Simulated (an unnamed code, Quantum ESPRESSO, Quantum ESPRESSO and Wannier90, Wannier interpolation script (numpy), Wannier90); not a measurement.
## HgSe: spin Hall conductivity from Wannier functions

Wanted: a Wannier model of HgSe with spin–orbit coupling and its spin Hall conductivity.

Program: Quantum ESPRESSO and Wannier90. Level of theory: PBE, plane waves, spinors with spin–orbit coupling; Wannier interpolation. Results are calculated unless marked as measured.

## 1. The structure

The structure is cubic, space group F-43m (No. 216). Conventional cell: a = 6.078 Å, b = 6.078 Å, c = 6.078 Å, α = 90.00°, β = 90.00°, γ = 90.00°. Nearest to Hg lie 4 Se at 2.63 Å. Nearest to Se lie 4 Hg at 2.63 Å. Farther neighbours and most contacts between anions are not listed.

As a file:

```cif
data_structure
_symmetry_space_group_name_H-M 'P 1'
_symmetry_Int_Tables_number 1
_cell_length_a 4.2978
_cell_length_b 4.2978
_cell_length_c 4.2978
_cell_angle_alpha 60.000
_cell_angle_beta 60.000
_cell_angle_gamma 60.000
_cell_volume 56.13
loop_
_atom_site_label
_atom_site_type_symbol
_atom_site_fract_x
_atom_site_fract_y
_atom_site_fract_z
_atom_site_occupancy
Hg1 Hg 0.00000 0.00000 0.00000 1
Se2 Se 0.25000 0.25000 0.25000 1
```

The cell is taken from the Crystallography Open Database. 

## 2. The state with spin–orbit coupling

Without spin–orbit coupling the spin Hall conductivity of a non-magnetic crystal vanishes, so the run uses two-component states. It also sets the energy scale for the windows of the Wannier step.

Input file scf.in:

```
&control
  calculation = 'scf', prefix = 'w', outdir = './tmp', pseudo_dir = './pseudo'
/
&system
  ibrav = 0, nat = 2, ntyp = 2
  ecutwfc = 88
  occupations = 'smearing', smearing = 'gauss', degauss = 0.009996
  nbnd = 41
  noncolin = .true., lspinorb = .true.
/
&electrons
  conv_thr = 1e-09, mixing_beta = 0.4, mixing_mode = 'plain', electron_maxstep = 100
/
CELL_PARAMETERS angstrom
 0.00000000 3.03900000 3.03900000
 3.03900000 0.00000000 3.03900000
 3.03900000 3.03900000 0.00000000
ATOMIC_SPECIES
 Hg 1.0 Hg.upf
 Se 1.0 Se.upf
ATOMIC_POSITIONS crystal
 Hg 0.00000000 0.00000000 0.00000000
 Se 0.25000000 0.25000000 0.25000000
K_POINTS automatic
 6 6 6 0 0 0
```

Command:

```
$ OMP_NUM_THREADS=1 mpirun -n 2 pw.x -nk 2 -in scf.in > scf.out
```

What it wrote:

```text
[excerpt: banner, timings and solver notes left out]
Program PWSCF v.7.5 starts
     bravais-lattice index     =            0
     lattice parameter (alat)  =       8.1217  a.u.
     unit-cell volume          =     378.8076 (a.u.)^3
     number of atoms/cell      =            2
     number of atomic types    =            2
     number of electrons       =        36.00
     number of Kohn-Sham states=           41
     kinetic-energy cutoff     =      88.0000  Ry
     charge density cutoff     =     352.0000  Ry
     scf convergence threshold =      1.0E-09
     mixing beta               =       0.4000
     number of iterations used =            8  plain     mixing
     Exchange-correlation= PBE
                           (   1   4   3   4   0   0   0)
     Non magnetic calculation with spin-orbit
     celldm(1)=   8.121656  celldm(2)=   0.000000  celldm(3)=   0.000000
     celldm(4)=   0.000000  celldm(5)=   0.000000  celldm(6)=   0.000000
     crystal axes: (cart. coord. in units of alat)
               a(1) = (   0.000000   0.707107   0.707107 )
               a(2) = (   0.707107   0.000000   0.707107 )
               a(3) = (   0.707107   0.707107   0.000000 )
     reciprocal axes: (cart. coord. in units 2 pi/alat)
               b(1) = ( -0.707107  0.707107  0.707107 )
               b(2) = (  0.707107 -0.707107  0.707107 )
               b(3) = (  0.707107  0.707107 -0.707107 )
     PseudoPot. # 1 for Hg read from file:
     ./pseudo/Hg.upf
     Pseudo is Norm-conserving + core correction, Zval = 20.0
     Generated using ONCVPSP code by D. R. Hamann
     PseudoPot. # 2 for Se read from file:
     ./pseudo/Se.upf
     Pseudo is Norm-conserving + core correction, Zval = 16.0
     Generated using ONCVPSP code by D. R. Hamann
     atomic species   valence    mass     pseudopotential
     Hg               20.00     1.00000     Hg( 1.00)
     Se               16.00     1.00000     Se( 1.00)
     24 Sym. Ops. (no inversion) found
   Cartesian axes
     site n.     atom                  positions (alat units)
         1        Hg     tau(   1) = (   0.0000000   0.0000000   0.0000000  )
         2        Se     tau(   2) = (   0.3535534   0.3535534   0.3535534  )
     number of k points=    16  Gaussian smearing, width (Ry)=  0.0100
                       cart. coord. in units 2pi/alat
        k(    1) = (   0.0000000   0.0000000   0.0000000), wk =   0.0046296
        k(    2) = (   0.1178511   0.1178511  -0.1178511), wk =   0.0370370
[... cut ...]
    17.5917
          k =-0.2357-0.4714 0.7071 (  5287 PWs)   bands (ev):
  -105.2032-105.2032 -67.1955 -67.1955 -48.9327 -48.9326 -48.9324 -48.9324
   -38.9662 -38.9662 -38.9661 -38.9660 -38.0737 -38.0736 -38.0714 -38.0714
   -38.0714 -38.0713  -3.8393  -3.8266   1.3360   1.4179   1.4982   1.7641
     2.7854   2.8251   3.0464   3.2764   3.3485   3.4657   4.6987   4.8206
     6.6890   6.8180   7.5120   7.7060  12.0172  12.0986  13.5312  13.7635
    15.0313
          k =-0.1179-0.3536 0.5893 (  5272 PWs)   bands (ev):
  -105.2032-105.2032 -67.1955 -67.1955 -48.9327 -48.9327 -48.9325 -48.9325
   -38.9662 -38.9662 -38.9661 -38.9661 -38.0737 -38.0736 -38.0714 -38.0714
   -38.0714 -38.0713  -3.7596  -3.7422   1.4002   1.4047   1.5798   1.9223
     2.8324   2.9187   3.2368   3.3781   3.5583   3.6417   3.9073   4.1999
     6.3308   6.5163   7.1829   7.3792  12.2610  12.3552  14.2120  14.3669
    14.9235
          k =-0.7071 0.2357 0.0000 (  5274 PWs)   bands (ev):
  -105.2032-105.2032 -67.1955 -67.1955 -48.9327 -48.9327 -48.9325 -48.9325
   -38.9662 -38.9662 -38.9661 -38.9661 -38.0737 -38.0736 -38.0714 -38.0714
   -38.0714 -38.0714  -3.7186  -3.7022   1.3936   1.5087   1.5434   1.9370
     2.8020   3.0081   3.1037   3.4092   3.6010   3.8450   3.9852   4.0707
     6.3409   6.5935   6.6989   6.8157  12.4665  12.6160  13.2374  13.4128
    16.0540
     the Fermi energy is     9.2417 ev
!    total energy              =    -576.17987911 Ry
     estimated scf accuracy    <          1.6E-10 Ry
     smearing contrib. (-TS)   =      -0.00006262 Ry
     internal energy E=F+TS    =    -576.17981649 Ry
     The total energy is F=E-TS. E is the sum of the following terms:
     one-electron contribution =    -342.42517360 Ry
     hartree contribution      =     176.58222327 Ry
     xc contribution           =    -103.79119953 Ry
     ewald contribution        =    -306.54566663 Ry
     convergence has been achieved in  10 iterations
     XML data file, charge density, pseudopotentials, collected wavefunctions
     Called by init_run:
     Called by electrons:
     Called by c_bands:
     Called by *egterg:
     Called by h_psi:
                                        0.00s GPU  (     379 calls)
     General routines
     Parallel routines
=------------------------------------------------------------------------------=
   JOB DONE.
=------------------------------------------------------------------------------=
=------------------------------------------------------------------------------=
   JOB DONE.
=------------------------------------------------------------------------------=
```

Wall time 70 s (2 MPI ranks of Arm Neoverse V2, shared host); 2.3 min of CPU time.

This step gave:

- Fermi energy: 9.242 eV

The run, held to time reversal, converged; its Fermi energy lies at 9.24 eV on this program's zero.

## 3. Reference path

A path that lies mostly off the mesh serves as the test of the interpolation.

Input file bands.in:

```
&control
  calculation = 'bands', prefix = 'w', outdir = './tmp', pseudo_dir = './pseudo', verbosity = 'low'
/
&system
  ibrav = 0, nat = 2, ntyp = 2
  ecutwfc = 88
  occupations = 'smearing', smearing = 'gauss', degauss = 0.009996
  nbnd = 41
  noncolin = .true., lspinorb = .true.
/
&electrons
  conv_thr = 1e-09, mixing_beta = 0.4, mixing_mode = 'plain', electron_maxstep = 100, diago_full_acc = .true.
/
CELL_PARAMETERS angstrom
 0.00000000 3.03900000 3.03900000
 3.03900000 0.00000000 3.03900000
 3.03900000 3.03900000 0.00000000
ATOMIC_SPECIES
 Hg 1.0 Hg.upf
 Se 1.0 Se.upf
ATOMIC_POSITIONS crystal
 Hg 0.00000000 0.00000000 0.00000000
 Se 0.25000000 0.25000000 0.25000000
K_POINTS crystal_b
6
 0.00000000 0.00000000 0.00000000 10
 -0.50000000 -0.50000000 0.00000000 10
 -0.37500000 -0.37500000 0.25000000 10
 -0.37500000 -0.00000000 0.37500000 10
 0.00000000 0.00000000 0.00000000 10
 0.00000000 0.00000000 0.50000000 10
```

Command:

```
$ OMP_NUM_THREADS=1 mpirun -n 2 pw.x -nk 2 -in bands.in > bands.out
```

What it wrote:

```text
[excerpt: banner, timings and solver notes left out]
[banner, memory and clock lines left out]
     bravais-lattice index     =            0
     lattice parameter (alat)  =       8.1217  a.u.
     unit-cell volume          =     378.8076 (a.u.)^3
     number of atoms/cell      =            2
     number of atomic types    =            2
     number of electrons       =        36.00
     number of Kohn-Sham states=           41
     kinetic-energy cutoff     =      88.0000  Ry
     charge density cutoff     =     352.0000  Ry
     Exchange-correlation= PBE
[...]
15.6481
          k = 0.3536 0.3536-0.3536 (  5252 PWs)   bands (ev):
  -105.2030-105.2030 -67.1953 -67.1953 -48.9325 -48.9325 -48.9321 -48.9321
   -38.9664 -38.9664 -38.9662 -38.9662 -38.0739 -38.0739 -38.0716 -38.0716
   -38.0715 -38.0715  -3.8688  -3.8688   1.2867   1.2867   1.7681   1.7681
     2.7610   2.7610   3.3703   3.3703   3.5811   3.5811   3.7059   3.7059
     8.0627   8.0627   8.2579   8.2579  10.2500  10.2500  15.0074  15.0074
    15.6419
     XML data file, pseudopotentials, collected wavefunctions
                                        0.00s GPU  (    1440 calls)
                                        0.00s GPU  (    1440 calls)
```

Wall time 2.5 min (2 MPI ranks); 5 min of CPU time.

## 4. States on the Wannier mesh

This interface needs every point of a uniform mesh, without symmetry, and many empty states for the outer window.

Input file nscf.in:

```
&control
  calculation = 'nscf', prefix = 'w', outdir = './tmp', pseudo_dir = './pseudo', verbosity = 'low'
/
&system
  ibrav = 0, nat = 2, ntyp = 2
  ecutwfc = 88
  occupations = 'smearing', smearing = 'gauss', degauss = 0.009996
  nbnd = 50
  noncolin = .true., lspinorb = .true.
  nosym = .true., noinv = .true.
/
&electrons
  conv_thr = 1e-09, mixing_beta = 0.4, mixing_mode = 'plain', electron_maxstep = 100, diago_full_acc = .true.
/
CELL_PARAMETERS angstrom
 0.00000000 3.03900000 3.03900000
 3.03900000 0.00000000 3.03900000
 3.03900000 3.03900000 0.00000000
ATOMIC_SPECIES
 Hg 1.0 Hg.upf
 Se 1.0 Se.upf
ATOMIC_POSITIONS crystal
 Hg 0.00000000 0.00000000 0.00000000
 Se 0.25000000 0.25000000 0.25000000
K_POINTS crystal
64
 0.0000000000 0.0000000000 0.0000000000 0.01562500
 0.0000000000 0.0000000000 0.2500000000 0.01562500
 0.0000000000 0.0000000000 0.5000000000 0.01562500
 ... (the rest of the uniform mesh)
```

Command:

```
$ OMP_NUM_THREADS=1 mpirun -n 2 pw.x -nk 2 -in nscf.in > nscf.out
```

What it wrote:

```text
[excerpt: banner, timings and solver notes left out]
[banner, memory and clock lines left out]
     bravais-lattice index     =            0
     lattice parameter (alat)  =       8.1217  a.u.
     unit-cell volume          =     378.8076 (a.u.)^3
     number of atoms/cell      =            2
     number of atomic types    =            2
     number of electrons       =        36.00
     number of Kohn-Sham states=           50
     kinetic-energy cutoff     =      88.0000  Ry
     charge density cutoff     =     352.0000  Ry
[...]
-38.0715 -38.0715  -4.1124  -4.1124   1.2291   1.3041   1.4077   1.4077
     2.6267   2.6267   3.0957   3.0957   3.1743   3.3245   5.9469   5.9469
     8.5346   8.5346   8.6543   8.7903  10.1998  10.1998  14.2559  14.2559
    14.9728  14.9728  15.5866  15.6005  18.7264  18.7264  19.2368  19.3036
    19.3036  19.4303
     the Fermi energy is     9.2351 ev
     (compare with:     9.2417 eV, computed in scf)
     XML data file, pseudopotentials, collected wavefunctions
                                        0.00s GPU  (    1189 calls)
                                        0.00s GPU  (    1189 calls)
```

It took 3.4 min on 2 MPI ranks.

## 5. The interface to Wannier90

Overlaps between neighbouring points give spreads and the position operator; the spin matrices serve the spin current.

Input file pw2wan.in:

```
&inputpp
  outdir = './tmp', prefix = 'w', seedname = 'w'
  write_mmn = .true., write_amn = .true., write_spn = .true., spn_formatted = .true.
/
```

Command:

```
$ OMP_NUM_THREADS=1 mpirun -n 2 pw2wannier90.x -in pw2wan.in > pw2wannier90.out
```

What it wrote:

```text
[excerpt: banner, timings and solver notes left out]
[banner, memory and clock lines left out]
     Reading nscf_save data
     ./tmp/w.save/
     IMPORTANT: XC functional enforced from input :
     Exchange-correlation= PBE
                           (   1   4   3   4   0   0   0)
     Any further DFT definition will be discarded
     Please, verify this is what you really want
     Reading collected, re-writing distributed wavefunctions
      Spin CASE ( non-collinear )
  Wannier mode is: standalone
  -----------------
  *** Reading nnkp
  -----------------
[...]
0.000000    0.000000    0.000000  2  1  1    1.000000
[... cut ...]
  *** Compute  A projections
  Number of local k points =       64
  AMN calculated
  ---------------
  *** Compute  M
  ---------------
  Number of local k points =       64
  MMN calculated
  ------------------
  *** Compute  Spin
  ------------------
  Number of local k points =       64
  SPIN calculated
  *** Orbital terms are not computed
  *** SHC terms are not computed
  ----------------
  *** Write bands
  ----------------
  *** Plot info is not printed
  *** Parity info is not printed
  ------------
  *** Stop pp
  ------------
     Internal routines:
     Internal routines:
```

Elapsed: 49 s, on 2 MPI ranks.

## 6. Wannier90

The subspace is chosen for smoothness across the zone with the frozen states kept; with no localisation steps the functions are the projections of the trial orbitals on that subspace.

Input file w.win:

```
num_wann = 20
num_bands = 32
exclude_bands = 1-18
dis_win_max = 19.38
dis_froz_max = 9.13
dis_num_iter = 100
dis_conv_tol = 1e-7
dis_mix_ratio = 0.8
num_iter = 0
conv_tol = 1e-6
conv_window = 4
num_print_cycles = 50
guiding_centres = true
spinors = true
spn_formatted = true
write_u_matrices = true
begin projections
f=0.000000,0.000000,0.000000:s;d
f=0.250000,0.250000,0.250000:s;p
end projections
begin unit_cell_cart
ang
 0.00000000 3.03900000 3.03900000
 3.03900000 0.00000000 3.03900000
 3.03900000 3.03900000 0.00000000
end unit_cell_cart
begin atoms_frac
Hg 0.00000000 0.00000000 0.00000000
Se 0.25000000 0.25000000 0.25000000
end atoms_frac
mp_grid = 4 4 4
begin kpoints
 0.0000000000 0.0000000000 0.0000000000
 0.0000000000 0.0000000000 0.2500000000
 0.0000000000 0.0000000000 0.5000000000
 ... (the rest of the uniform mesh)
end kpoints
```

Command:

```
$ OMP_NUM_THREADS=1 mpirun -n 2 wannier90.x w > wannier90.out
```

What it wrote:

```text
[excerpt: banners, tables of k-points and intermediate centres left out]
                                    SYSTEM
                                    ------
                              Lattice Vectors (Ang)
                    a_1     0.000000   3.039000   3.039000
                    a_2     3.039000   0.000000   3.039000
                    a_3     3.039000   3.039000   0.000000
                   Unit Cell Volume:      56.13350  (Ang^3)
                        Reciprocal-Space Vectors (Ang^-1)
                    b_1    -1.033759   1.033759   1.033759
                    b_2     1.033759  -1.033759   1.033759
                    b_3     1.033759   1.033759  -1.033759
 *----------------------------------------------------------------------------*
 |   Site       Fractional Coordinate          Cartesian Coordinate (Ang)     |
 +----------------------------------------------------------------------------+
 | hg   1   0.00000   0.00000   0.00000   |    0.00000   0.00000   0.00000    |
 | se   1   0.25000   0.25000   0.25000   |    1.51950   1.51950   1.51950    |
 *----------------------------------------------------------------------------*
                                ------------
                                K-POINT GRID
                                ------------
             Grid size =  4 x  4 x  4      Total points =   64
 *---------------------------------- MAIN ------------------------------------*
 |  Number of Wannier Functions               :                20             |
 |  Number of Objective Wannier Functions     :                20             |
 |  Number of input Bloch states              :                32             |
[... cut ...]
[... further iterations ...]
             <<<      Delta < 1.000E-07  over  3 iterations     >>>
             <<< Disentanglement convergence criteria satisfied >>>
        Final Omega_I    21.01164173 (Ang^2)
 +----------------------------------------------------------------------------+
 Writing checkpoint file w.chk... done
 *------------------------------- WANNIERISE ---------------------------------*
[... further iterations ...]
 | Iter  Delta Spread     RMS Gradient      Spread (Ang^2)            |<-- CONV
 +--------------------------------------------------------------------+<-- CONV
 Initial State
      0     0.272E+02     0.0000000000       27.1793233565             <-- CONV
 Final State
  WF centre and spread    1  ( -0.000000, -0.000000,  0.000000 )     2.03143408
  WF centre and spread    2  (  0.000000,  0.000000,  0.000000 )     2.03143408
  WF centre and spread    3  (  0.000000,  0.000000,  0.000000 )     0.75662592
  WF centre and spread    4  (  0.000000, -0.000000,  0.000000 )     0.75662592
  WF centre and spread    5  (  0.000000,  0.000000, -0.000000 )     0.76602727
  WF centre and spread    6  (  0.000000,  0.000000,  0.000000 )     0.76602727
  WF centre and spread    7  (  0.000000,  0.000000,  0.000000 )     0.76602727
  WF centre and spread    8  ( -0.000000, -0.000000,  0.000000 )     0.76602727
  WF centre and spread    9  ( -0.000000, -0.000000, -0.000000 )     0.75662597
  WF centre and spread   10  (  0.000000, -0.000000, -0.000000 )     0.75662597
  WF centre and spread   11  (  0.000000, -0.000000,  0.000000 )     0.76602520
  WF centre and spread   12  (  0.000000, -0.000000, -0.000000 )     0.76602520
  WF centre and spread   13  (  1.519500,  1.519500,  1.519500 )     1.18718375
  WF centre and spread   14  (  1.519500,  1.519500,  1.519500 )     1.18718375
  WF centre and spread   15  (  1.519500,  1.519500,  1.519500 )     2.18654996
  WF centre and spread   16  (  1.519500,  1.519500,  1.519500 )     2.18654996
  WF centre and spread   17  (  1.519500,  1.519500,  1.519500 )     2.18658113
  WF centre and spread   18  (  1.519500,  1.519500,  1.519500 )     2.18658113
  WF centre and spread   19  (  1.519500,  1.519500,  1.519500 )     2.18658113
  WF centre and spread   20  (  1.519500,  1.519500,  1.519500 )     2.18658113
  Sum of centres and spreads ( 12.156000, 12.156000, 12.156000 )    27.17932336
         Spreads (Ang^2)       Omega I      =    21.011641730
        ================       Omega D      =     0.110390323
                               Omega OD     =     6.057291304
    Final Spread (Ang^2)       Omega Total  =    27.179323356
 Writing checkpoint file w.chk... done
 *---------------------------------------------------------------------------*
 |                               PLOTTING                                    |
 *---------------------------------------------------------------------------*
 All done: wannier90 exiting
```

Read from the output:

```
gauge-invariant spread : 21.01 Å²
diagonal spread        : 0.1104 Å²
off-diagonal spread    : 6.057 Å²
total spread           : 27.18 Å²
```

(Part 1 of 2 ends here.)

[Logs and program files are shortened in this print: banners, set-up blocks, solver, clock and traceback lines can be left out without a mark of their own.]

[Logs are printed without paths, hosts, clocks, repeated set-up lines and the standing remarks that a program may print on its own settings, such as how far it seeks lower states.]

[Hosts, paths, dates, database ids (printed as entryN), source tags and the programs' standing remarks are cut or masked in the printed files.]

[Where a cell is said to come from a database of computed structures, the database is the Materials Project.]

[Lattice constants of own cells that a recipe calls measured were typed without a cited source.]
